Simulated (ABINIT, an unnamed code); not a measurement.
# KTaO3 (Pm-3m): response to strain, field and displacements, part 2 of 4

Wanted: the second derivatives of the energy of KTaO3 (Pm-3m) by strain, field and displacement.

ABINIT 10.8.3; DFT LDA, scalar-relativistic, plane waves, PseudoDojo norm-conserving pseudopotentials.

So far. Step 3 (Relaxation): The volume changes by -3.7 % in this run and stands -3.7 % from the first cell. The relaxed cell has a = 3.939 Å (conventional setting).

### 6. Linear response at Γ

The derivative of the wavefunctions by k comes first, since the response to a field is built on it; then the field and the displacements that symmetry doesn't supply are solved at q = 0. Strain perturbations add the elastic tensor; with an inversion centre the piezoelectric one vanishes.

It reads the wavefunctions written in step 4.

dfpt_gamma.abi reads:

```
ndtset 2

# common to the responses
getwfk_filepath "gso_WFK"
kptopt 2
nqpt 1
qpt 0.0 0.0 0.0
asr 0
chneut 0

# d/dk
rfelfd1 2
rfdir1 1 1 1
iscf1 -3
tolwfr1 1.0d-20

# displacements, field, strain
rfphon2 1
rfatpol2 1 5
rfdir2 1 1 1
rfelfd2 3
getddk2 1
rfstrs2 3
tolvrs2 1.0d-10
prtwf2 0

# basis, mesh and filling
ecut 44.0
ecutsm 3.0
ngkpt 6 6 6
nshiftk 1
shiftk 0.5 0.5 0.5
istwfk *1
occopt 1
nband 20
nstep 100
diemac 9.0
prtebands 0
prtgsr 0
useylm 1

# cell and atoms
acell 3*1.0 Angstrom
rprim 
    3.938751397 0.0 0.0
    0.0 3.938751397 0.0
    0.0 0.0 3.938751397
ntypat 3
znucl 19 73 8
natom 5
typat 1 2 3 3 3
xred 
    0.5 0.5 0.5
    0.0 0.0 0.0
    0.5 0.0 0.0
    0.0 0.5 0.0
    0.0 0.0 0.5
pp_dirpath "./pseudo"
pseudos "K.upf, Ta.upf, O.upf"
```

The run is started by

```
> OMP_NUM_THREADS=1 mpirun -n 16 abinit dfpt_gamma.abi > dfpt_gamma.log
```

Numbers of over 12 decimals in the logs are rounded to 6 here.

dfpt_gamma.abo, the main output file:

```text
[banners, grids, parts of the stress and lines that vanish by symmetry left out]
- input  file    -> dfpt_gamma.abi
- output file    -> dfpt_gamma.abo
- root for input  files -> dfpt_gammai
[...]
DATASET    1 : space group Pm -3 m (#221); Bravais cP (primitive cubic)
[...]
nfft =      110592          nkpt =         108
[...]
DATASET    2 : space group Pm -3 m (#221); Bravais cP (primitive cubic)
[...]
nfft =      110592          nkpt =         108
[...]
== DATASET  1 ==================================================================
[...]
cutoff_energies: {ecut:  44.0, pawecutdg:  -1.0, }
[...]
-  8.00000   6.00000  201201                  znucl, zion, pspdat
[...]
Perturbation : derivative vs k along direction   1
[...]
-ETOT  1  -28.661134433666     -2.866E+01 3.480E-01 0.000E+00
 ETOT  2  -28.925616991902     -2.645E-01 2.728E-02 0.000E+00
 ETOT  3  -28.937460206392     -1.184E-02 1.217E-03 0.000E+00
 ETOT  4  -28.938243831652     -7.836E-04 1.564E-04 0.000E+00
 ETOT  5  -28.938307373777     -6.354E-05 9.598E-06 0.000E+00
[...]
At SCF step   22   max residual=  9.90E-21 < tolwfr=  1.00E-20 =>converged.
[...]
Perturbation : derivative vs k along direction   2
[...]
-ETOT  1  -28.658902281114     -2.866E+01 3.192E-01 0.000E+00
[...]
At SCF step   21   max residual=  1.00E-20 < tolwfr=  1.00E-20 =>converged.
[...]
Perturbation : derivative vs k along direction   3
[...]
-ETOT  1  -28.661134301441     -2.866E+01 3.480E-01 0.000E+00
[...]
At SCF step   22   max residual=  9.90E-21 < tolwfr=  1.00E-20 =>converged.
[...]
1        1       0.6951798396    0.0000000000
     1        2       0.0000000000    0.0000000000
     1        3       0.0000000000    0.0000000000
     2        1       0.0000000000    0.0000000000
     2        2       0.6951798396   -0.0000000000
     2        3       0.0000000000    0.0000000000
     3        1       0.0000000000    0.0000000000
     3        2       0.0000000000    0.0000000000
     3        3       0.6951798396   -0.0000000000
[...]
== DATASET  2 ==================================================================
[...]
cutoff_energies: {ecut:  44.0, pawecutdg:  -1.0, }
[...]
Perturbation : displacement of atom   1   along direction   1
[...]
-ETOT  1   4.504373     -1.813E+03 4.927E+00 3.929E+02
[...]
At SCF step   12       vres2   =  2.21E-11 < tolvrs=  1.00E-10 =>converged.
[...]
Perturbation : displacement of atom   2   along direction   1
[...]
-ETOT  1   5.441143     -2.536E+03 1.163E+01 9.315E+02
[...]
At SCF step   13       vres2   =  1.79E-11 < tolvrs=  1.00E-10 =>converged.
[...]
Perturbation : displacement of atom   3   along direction   1
[...]
-ETOT  1   19.862093589222     -3.371E+03 4.904E+00 1.991E+04
[...]
At SCF step   13       vres2   =  6.24E-11 < tolvrs=  1.00E-10 =>converged.
[...]
Perturbation : displacement of atom   3   along direction   2
[...]
-ETOT  1   7.979411     -3.361E+03 1.530E+00 7.122E+03
[...]
At SCF step   13       vres2   =  1.48E-11 < tolvrs=  1.00E-10 =>converged.
[...]
Perturbation : homogeneous electric field along direction   1
[...]
-ETOT  1  -97.371634663453     -9.737E+01 3.971E+00 4.955E+03
[...]
-ETOT  1   33.258130873390     -1.130E+02 7.278E-01 8.175E+04
[...]
-ETOT  1   33.253103686074     -1.130E+02 7.278E-01 8.174E+04
[...]
-ETOT  1   33.258133375111     -1.130E+02 7.278E-01 8.175E+04
[...]
-ETOT  1   2.996040     -6.654E+01 2.910E-01 5.331E+03
[...]
-ETOT  1   2.996643     -6.654E+01 2.910E-01 5.332E+03
[...]
At SCF step   11       vres2   =  8.69E-12 < tolvrs=  1.00E-10 =>converged.
[...]
-ETOT  1   2.996040     -6.654E+01 2.910E-01 5.331E+03
[...]
ETOT 10   1.452921     -1.145E-10 9.069E-11 1.943E-10
 ETOT 11   1.452921     -9.067E-12 2.404E-12 6.938E-12
 At SCF step   11       vres2   =  6.94E-12 < tolvrs=  1.00E-10 =>converged.
[...]
Dielectric tensor, in cartesian coordinates,
[...]
1    7   1    7         5.3363145969        -0.0000000000
   1    7   2    7        -0.0000000000        -0.0000000000
   1    7   3    7        -0.0000000000        -0.0000000000
   2    7   1    7        -0.0000000000        -0.0000000000
   2    7   2    7         5.3363145969        -0.0000000000
   2    7   3    7        -0.0000000000        -0.0000000000
   3    7   1    7        -0.0000000000        -0.0000000000
   3    7   2    7        -0.0000000000        -0.0000000000
   3    7   3    7         5.3363145969        -0.0000000000
  Effective charges, in cartesian coordinates,
[...]
1    1   1    7         1.1537626487         0.0000000000
   2    1   1    7         0.0000000000         0.0000000000
   3    1   1    7         0.0000000000         0.0000000000
   1    2   1    7         8.6292048947         0.0000000000
   2    2   1    7         0.0000000000         0.0000000000
[...]
Effective charges, in cartesian coordinates,
[...]
Rigid-atom elastic tensor , in cartesian coordinates,
[...]
2    3   1    9        -0.0000000000         0.0000000000
   2    3   2    9        -0.0000000000         0.0000000000
   2    3   3    9        -0.0000000000         0.0000000000
   3    3   1    8        -0.0000000000         0.0000000000
   3    3   2    8        -0.0000000000         0.0000000000
   3    3   3    8         0.0000000000         0.0000000000
[...]
Rigid-atom proper piezoelectric tensor, in cartesian coordinates,
[...]
3    7   2    9         0.0000000000         0.0000000000
   3    7   3    9         0.0000000000         0.0000000000
  Phonon wavevector (reduced coordinates) :  0.00000  0.00000  0.00000
 Phonon energies in Hartree :
[...]
Phonon frequencies in cm-1    :
-  1.898356E+00  1.898356E+00  1.898356E+00  1.072330E+02  1.072330E+02
-  1.072330E+02  1.848815E+02  1.848815E+02  1.848815E+02  2.537651E+02
-  2.537651E+02  2.537651E+02  5.557512E+02  5.557512E+02  5.557512E+02
  Phonon at Gamma, with non-analyticity in the
[...]
Phonon energies in Hartree :
[...]
Phonon frequencies in cm-1    :
-  1.898356E+00  1.898356E+00  1.905926E+00  1.072330E+02  1.072330E+02
[...]
Phonon at Gamma, with non-analyticity in the
[...]
Phonon energies in Hartree :
[...]
Phonon frequencies in cm-1    :
[...]
Phonon at Gamma, with non-analyticity in the
[...]
Phonon energies in Hartree :
[...]
Phonon frequencies in cm-1    :
[...]
-  1.759550E+02  1.848815E+02  1.848815E+02  2.537651E+02  2.537651E+02
-  2.537651E+02  4.023225E+02  5.557512E+02  5.557512E+02  8.177887E+02
[...]
fcart2     0.0000000000E+00  0.0000000000E+00  0.0000000000E+00
           strten2     0.0000000000E+00  0.0000000000E+00  0.0000000000E+00
================================================================================
```

This step gave:

| Item | Value |
| --- | --- |
| miss of the charge sum rule | 0.02343 e |
| largest acoustic frequency at the zone centre before the sum rule | 1.9 cm⁻¹ |
| highest optical zone-centre mode (no LO-TO term) | 555.8 cm⁻¹ |
| lowest optical zone-centre mode | 107.2 cm⁻¹ |
| mean high-frequency dielectric constant | 5.336 |
| largest Born charge in size (third of the trace) | 8.629 e |

Born charge (rows field, columns displacement), before the sum rule (e), principal values of the symmetric part by kind of site:

| atom | atoms with these values | low | middle | high | mean |
| --- | --- | --- | --- | --- | --- |
| K1 | 1 | 1.15 | 1.15 | 1.15 | 1.15 |
| Ta2 | 1 | 8.63 | 8.63 | 8.63 | 8.63 |
| O3 | 3 | -6.40 | -1.68 | -1.68 | -3.25 |

In full for K1:

```
1.15 0.00 0.00
0.00 1.15 0.00
0.00 0.00 1.15
```

High-frequency dielectric tensor:

```
5.34 0.00 0.00
0.00 5.34 0.00
0.00 0.00 5.34
```

The acoustic modes at Γ come out as far as 1.9 cm⁻¹ from zero, where they should vanish, a small numerical error; the Born charges miss their sum rule by 0.023 e, which is fair.

### 7. Modes with the sum rule

anaddb reads the merged derivatives, imposes the acoustic sum rule and charge neutrality, and adds the LO-TO term along chosen directions. Relaxed-ion constants follow from the clamped ones, the internal strain and the force constants.

anaddb.abi reads:

```
ddb_filepath "gamma_DDB"
output_file "anaddb.abo"
outdata_prefix "anaddb"
asr 1
chneut 1
enunit 2
eivec 1
nph1l 1
qph1l 0.0 0.0 0.0 1.0
dieflag 3
nph2l 3
qph2l 
    1.0 0.0 0.0 0.0
    0.0 0.0 1.0 0.0
    1.0 1.0 1.0 0.0
elaflag 3
instrflag 1
```

mrgddb.in reads:

```
gamma_DDB
merged
2
dfpt_gammao_DS2_DDB
gso_DDB
```

The run is started by

```
> mrgddb < mrgddb.in > mrgddb.log
> OMP_NUM_THREADS=1 anaddb anaddb.abi > anaddb.log
```

anaddb.abo, the main output file:

```text
[banners, grids, parts of the stress and lines that vanish by symmetry left out]
-outvars_anaddb: echo values of input variables ----------------------

 Flags :
[...]
Dielectric Tensor and Effective Charges
[...]
Effective charge tensors after
[...]
Phonon wavevector (reduced coordinates) :  0.00000  0.00000  0.00000
 Phonon energies in Hartree :
[...]
Phonon energies in meV     :
-  0.000000E+00  0.000000E+00  0.000000E+00  1.328745E+01  1.328745E+01
-  1.328745E+01  2.292131E+01  2.292131E+01  2.292131E+01  3.145797E+01
-  3.145797E+01  3.145797E+01  6.890223E+01  6.890223E+01  6.890223E+01
 Phonon frequencies in cm-1    :
-  0.000000E+00  0.000000E+00  0.000000E+00  1.071705E+02  1.071705E+02
-  1.071705E+02  1.848728E+02  1.848728E+02  1.848728E+02  2.537257E+02
-  2.537257E+02  2.537257E+02  5.557339E+02  5.557339E+02  5.557339E+02
 Phonon frequencies in Thz     :
-  0.000000E+00  0.000000E+00  0.000000E+00  3.212891E+00  3.212891E+00
-  3.212891E+00  5.542348E+00  5.542348E+00  5.542348E+00  7.606504E+00
-  7.606504E+00  7.606504E+00  1.666048E+01  1.666048E+01  1.666048E+01
 Phonon energies in Kelvin  :
-  0.000000E+00  0.000000E+00  0.000000E+00  1.541945E+02  1.541945E+02
-  1.541945E+02  2.659908E+02  2.659908E+02  2.659908E+02  3.650546E+02
-  3.650546E+02  3.650546E+02  7.995772E+02  7.995772E+02  7.995772E+02
[...]
-  1  0.00000000E+00  0.00000000E+00 -1.43059556E-03
-     0.00000000E+00  0.00000000E+00  0.00000000E+00
-  2  0.00000000E+00  0.00000000E+00 -1.43059354E-03
-     0.00000000E+00  0.00000000E+00  0.00000000E+00
-  3  0.00000000E+00  0.00000000E+00 -1.43059786E-03
-     0.00000000E+00  0.00000000E+00  0.00000000E+00
-  4  0.00000000E+00  0.00000000E+00 -1.43059786E-03
-     0.00000000E+00  0.00000000E+00  0.00000000E+00
-  5  0.00000000E+00  0.00000000E+00 -1.43059764E-03
-     0.00000000E+00  0.00000000E+00  0.00000000E+00
[...]
-  1  0.00000000E+00 -1.43059556E-03  0.00000000E+00
-     0.00000000E+00  0.00000000E+00  0.00000000E+00
-  2  0.00000000E+00 -1.43059354E-03  0.00000000E+00
-     0.00000000E+00  0.00000000E+00  0.00000000E+00
-  3  0.00000000E+00 -1.43059786E-03  0.00000000E+00
-     0.00000000E+00  0.00000000E+00  0.00000000E+00
-  4  0.00000000E+00 -1.43059764E-03  0.00000000E+00
-     0.00000000E+00  0.00000000E+00  0.00000000E+00
-  5  0.00000000E+00 -1.43059786E-03  0.00000000E+00
-     0.00000000E+00  0.00000000E+00  0.00000000E+00
[...]
-  1  1.43059556E-03  0.00000000E+00  0.00000000E+00
-     0.00000000E+00  0.00000000E+00  0.00000000E+00
-  2  1.43059354E-03  0.00000000E+00  0.00000000E+00
-     0.00000000E+00  0.00000000E+00  0.00000000E+00
-  3  1.43059764E-03  0.00000000E+00  0.00000000E+00
-     0.00000000E+00  0.00000000E+00  0.00000000E+00
-  4  1.43059786E-03  0.00000000E+00  0.00000000E+00
-     0.00000000E+00  0.00000000E+00  0.00000000E+00
[...]
-  5  2.12406203E-03  0.00000000E+00  0.00000000E+00
-     0.00000000E+00  0.00000000E+00  0.00000000E+00
[...]
-     1         -0.000000     0.000000     0.000012     0.000012
-     2         -0.000000     0.000012    -0.000000     0.000012
[...]
-   1     Real    0.0000E+00  0.0000E+00  0.0000E+00  0.0000E+00  0.0000E+00  0.0000E+00  0.0000E+00
[...]
-   2     Real    0.0000E+00  0.0000E+00  0.0000E+00  0.0000E+00  0.0000E+00  0.0000E+00  0.0000E+00
[...]
-   3     Real    0.0000E+00  0.0000E+00  0.0000E+00  0.0000E+00  0.0000E+00  0.0000E+00  0.0000E+00
[...]
-   4     Real    0.0000E+00  4.2433E-14  1.0393E-03  0.0000E+00 -1.3084E-09 -6.6410E-09  1.0393E-03
[...]
-   5     Real    2.5801E-14  1.0393E-03  4.2434E-14  5.1784E-09  3.3088E-14  6.6410E-09  1.0393E-03
[...]
-   6     Real    1.0393E-03  2.5801E-14  0.0000E+00 -5.1784E-09  1.3083E-09  0.0000E+00  1.0393E-03
[...]
-   7     Real    0.0000E+00  0.0000E+00  1.5217E-04  0.0000E+00  5.0612E-10 -2.9574E-10  1.5217E-04
[...]
-   8     Real    1.0584E-14  1.5217E-04  0.0000E+00 -1.2691E-09  0.0000E+00  2.9575E-10  1.5217E-04
[...]
-   9     Real    1.5217E-04  1.0584E-14  0.0000E+00  1.2691E-09 -5.0611E-10  0.0000E+00  1.5217E-04
[...]
-  10     Real    0.0000E+00  0.0000E+00  0.0000E+00  0.0000E+00  0.0000E+00  0.0000E+00  0.0000E+00
[...]
-  11     Real    0.0000E+00  0.0000E+00  0.0000E+00  0.0000E+00  0.0000E+00  0.0000E+00  0.0000E+00
[...]
-  12     Real    0.0000E+00  0.0000E+00  0.0000E+00  0.0000E+00  0.0000E+00  0.0000E+00  0.0000E+00
[...]
-  13     Real    0.0000E+00  0.0000E+00  6.5454E-04  0.0000E+00  0.0000E+00  0.0000E+00  6.5454E-04
[...]
-  14     Real    8.0637E-13  6.5454E-04  0.0000E+00  2.2974E-08  0.0000E+00  0.0000E+00  6.5454E-04
[...]
-  15     Real    6.5454E-04  8.0637E-13  0.0000E+00 -2.2974E-08  0.0000E+00  0.0000E+00  6.5454E-04
[...]
Phonon at Gamma, with non-analyticity in the
[...]
Phonon energies in Hartree :
[...]
Phonon energies in meV     :
[...]
Phonon frequencies in cm-1    :
[...]
Phonon frequencies in Thz     :
[...]
Phonon energies in Kelvin  :
[...]
-  2.531808E+02  2.659908E+02  2.659908E+02  3.650546E+02  3.650546E+02
-  3.650546E+02  5.791587E+02  7.995772E+02  7.995772E+02  1.177092E+03
[...]
-  1  0.00000000E+00  0.00000000E+00  1.43059556E-03
-     0.00000000E+00  0.00000000E+00  0.00000000E+00
-  2  0.00000000E+00  0.00000000E+00  1.43059354E-03
-     0.00000000E+00  0.00000000E+00  0.00000000E+00
-  3  0.00000000E+00  0.00000000E+00  1.43059786E-03
-     0.00000000E+00  0.00000000E+00  0.00000000E+00
-  4  0.00000000E+00  0.00000000E+00  1.43059786E-03
-     0.00000000E+00  0.00000000E+00  0.00000000E+00
-  5  0.00000000E+00  0.00000000E+00  1.43059764E-03
-     0.00000000E+00  0.00000000E+00  0.00000000E+00
[...]
Phonon at Gamma, with non-analyticity in the
[...]
Phonon energies in Hartree :
[...]
Phonon energies in meV     :
-  0.000000E+00  0.000000E+00  0.000000E+00  1.328745E+01  1.328745E+01
-  2.181743E+01  2.292131E+01  2.292131E+01  3.145797E+01  3.145797E+01
-  3.145797E+01  4.990803E+01  6.890223E+01  6.890223E+01  1.014339E+02
 Phonon frequencies in cm-1    :
-  0.000000E+00  0.000000E+00  0.000000E+00  1.071705E+02  1.071705E+02
[...]
Phonon frequencies in Thz     :
[...]
Phonon energies in Kelvin  :
[...]
Phonon at Gamma, with non-analyticity in the
[...]
Phonon energies in Hartree :
[...]
Phonon energies in meV     :
[...]
Phonon frequencies in cm-1    :
[...]
Phonon frequencies in Thz     :
[...]
Phonon energies in Kelvin  :
[...]
-  2.531808E+02  2.659908E+02  2.659908E+02  3.650546E+02  3.650546E+02
-  3.650546E+02  5.791587E+02  7.995772E+02  7.995772E+02  1.177092E+03
[...]
-  4  1.70505998E-03  2.66489004E-03 -5.77943744E-04
-     0.00000000E+00  0.00000000E+00  0.00000000E+00
-  5  1.70505998E-03 -1.12711624E-03  1.36645758E-03
-     0.00000000E+00  0.00000000E+00  0.00000000E+00
[...]
Direction                     Dielectric constant
[...]
Elastic Tensor (clamped ion) (unit:10^2GP):
[...]
Elastic Tensor (relaxed ion) (unit:10^2GP):
[...]
0.0000000   0.0000000   0.0000000   0.0000000   0.9646562   0.0000000
   0.0000000  -0.0000000   0.0000000   0.0000000   0.0000000   0.9646562
-
```

Read from the output:

| Quantity | Value |
| --- | --- |
| highest optical zone-centre mode (no LO-TO term) | 555.7 cm⁻¹ |
| mean static dielectric constant | 147.8 |
| highest mode moved by the LO-TO term | 818.1 cm⁻¹ |

No LO-TO term; unit eigenvectors of the mass-weighted matrix, from anaddb's displacements. Modes at Γ, with each element's share of the kinetic energy:

| mode | frequency (cm⁻¹) | symmetry | K % | Ta % | O % |
| --- | --- | --- | --- | --- | --- |
| 1 | 0.0 | acoustic | 15 | 68 | 18 |
| 2 | 0.0 | acoustic | 15 | 68 | 18 |
| 3 | 0.0 | acoustic | 15 | 68 | 18 |
| 4 | 107.2 | T1u | 5 | 27 | 68 |
| 5 | 107.2 | T1u | 5 | 27 | 68 |
| 6 | 107.2 | T1u | 5 | 27 | 68 |
| 7 | 184.9 | T1u | 81 | 5 | 15 |
| 8 | 184.9 | T1u | 81 | 5 | 15 |
| 9 | 184.9 | T1u | 81 | 5 | 15 |
| 10 | 253.7 | T2u | 0 | 0 | 100 |
| 11 | 253.7 | T2u | 0 | 0 | 100 |
| 12 | 253.7 | T2u | 0 | 0 | 100 |
| 13 | 555.7 | T1u | 0 | 0 | 100 |
| 14 | 555.7 | T1u | 0 | 0 | 100 |
| 15 | 555.7 | T1u | 0 | 0 | 100 |

Displacements in mode 4 (107.2 cm⁻¹), the largest set to 1:
```
K1   0.00  0.00 -0.28
Ta2  0.00  0.00  0.31
O3   0.00  0.00 -1.00
O4   0.00  0.00 -1.00
O5   0.00  0.00 -0.81
```

Displacements in mode 7 (184.9 cm⁻¹), the largest set to 1:
```
K1   0.00  0.00  1.00
Ta2  0.00  0.00 -0.11
O3   0.00  0.00 -0.41
O4   0.00  0.00 -0.41
O5   0.00  0.00 -0.33
```

Trace of the oscillator strength, degenerate modes summed. Infrared lines, with heights relative to the strongest:

| position (cm⁻¹) | lines merged | IR intensity, relative |
| --- | --- | --- |
| 107 | 3 | 100 |
| 185 | 3 | 15 |
| 254 | 3 | 0.0 |
| 556 | 3 | 63 |

Static dielectric tensor (ions relaxed, fixed cell):

```
147.8   0.0   0.0
  0.0 147.8   0.0
  0.0   0.0 147.8
```

C, clamped ions (GPa):

```
495.2  83.0  83.0   0.0   0.0   0.0
 83.0 495.2  83.0   0.0   0.0   0.0
 83.0  83.0 495.2   0.0   0.0   0.0
  0.0   0.0   0.0 103.7   0.0   0.0
  0.0   0.0   0.0   0.0 103.7   0.0
  0.0   0.0   0.0   0.0   0.0 103.7
```

C, relaxed ions (GPa):

```
495.2  83.0  83.0   0.0   0.0   0.0
 83.0 495.2  83.0   0.0   0.0   0.0
 83.0  83.0 495.2   0.0   0.0   0.0
  0.0   0.0   0.0 103.7   0.0   0.0
  0.0   0.0   0.0   0.0 103.7   0.0
  0.0   0.0   0.0   0.0   0.0 103.7
```

The rule moves no optical mode by more than 0.1 cm⁻¹.

(Part 2 of 4 ends here.)

[Host names and launcher messages were left out of these logs when they were recorded.]

[Logs are printed without paths, hosts, clocks, repeated set-up lines and the standing remarks that a program may print on its own settings, such as how far it seeks lower states.]

[Hosts, paths, dates, database ids (printed as entryN), source tags and the programs' standing remarks are cut or masked in the printed files.]
